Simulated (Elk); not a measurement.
## RbCl (Fm-3m): refractive index against wavelength

The refractive index of RbCl (Fm-3m) below the direct gap (4.60 eV on the mesh) is read from one computed spectrum, n = √(Re ε).

Cell: a, b, c = 4.630, 4.630, 4.630 Å (primitive vectors), 2 atoms.

Method: Elk 11.2.3 (patched build), LDA, independent particles, k-mesh 8×8×8, Lorentzian half width 0.15 eV.

Launch of the response step: `OMP_NUM_THREADS=4 elk`. The run took 10 s, its band step included, on 4 threads of Intel(R) Xeon(R) Platinum 8488C (Sapphire Rapids), on a shared host.

```tsv
wavelength (nm)	photon energy E (eV)	n
1064	1.165	1.6280
850	1.459	1.6330
700	1.771	1.6398
633	1.959	1.6446
532	2.331	1.6562
450	2.755	1.6731
405	3.061	?
```

In the single-oscillator model n² − 1 = E₀E_d/(E₀² − E²), so 1/(n² − 1) = E₀/E_d − E²/(E₀E_d) is linear in E².

Working, on the rows shown:

| x = E² (eV²) | y = 1/(n² − 1) |
| --- | --- |
| 1.35784 | 0.60592 |
| 2.12762 | 0.599992 |
| 3.13716 | 0.592086 |
| 3.83641 | 0.58661 |
| 5.43137 | 0.573724 |
| 7.59115 | 0.555783 |

Means: x̄ = 3.9136, ȳ = 0.58569. Σ(x − x̄)(y − ȳ) = -0.2104, Σ(x − x̄)² = 26.16. Slope = -0.2104 / 26.16 = -0.008044; intercept = ȳ − slope · x̄ = 0.61717. Turned back into n, the line misses the rows shown by at most 0.00031.

Q: Predict the last column of the withheld row from the fit.

A: At x = 9.3718 the line gives y = 0.54178, that is 1.6869. The run gave 1.6884, so the extrapolation is off by 0.0015, 2 % of the range in the table.

Refitted with all rows, the slope is -0.008175 and the intercept 0.61757. These give E₀ = √(intercept/−slope) = 8.69 eV and E_d = E₀/intercept = 14.1 eV; E₀ is 1.9 times the direct gap. The electronic limit at long wavelengths, without lattice vibrations, is n = √(1 + 1/intercept) = 1.618. The cell comes from an older database entry, whose edges can be off by a per cent or so. Excitons are left out and so are local fields; LDA gaps are as a rule too small. The values come from a sum over the points of one k-mesh and carry its error, which grows as the direct gap shrinks. Spin-orbit coupling is left out.

[Logs are printed without paths, hosts, clocks, repeated set-up lines and the standing remarks that a program may print on its own settings, such as how far it seeks lower states.]
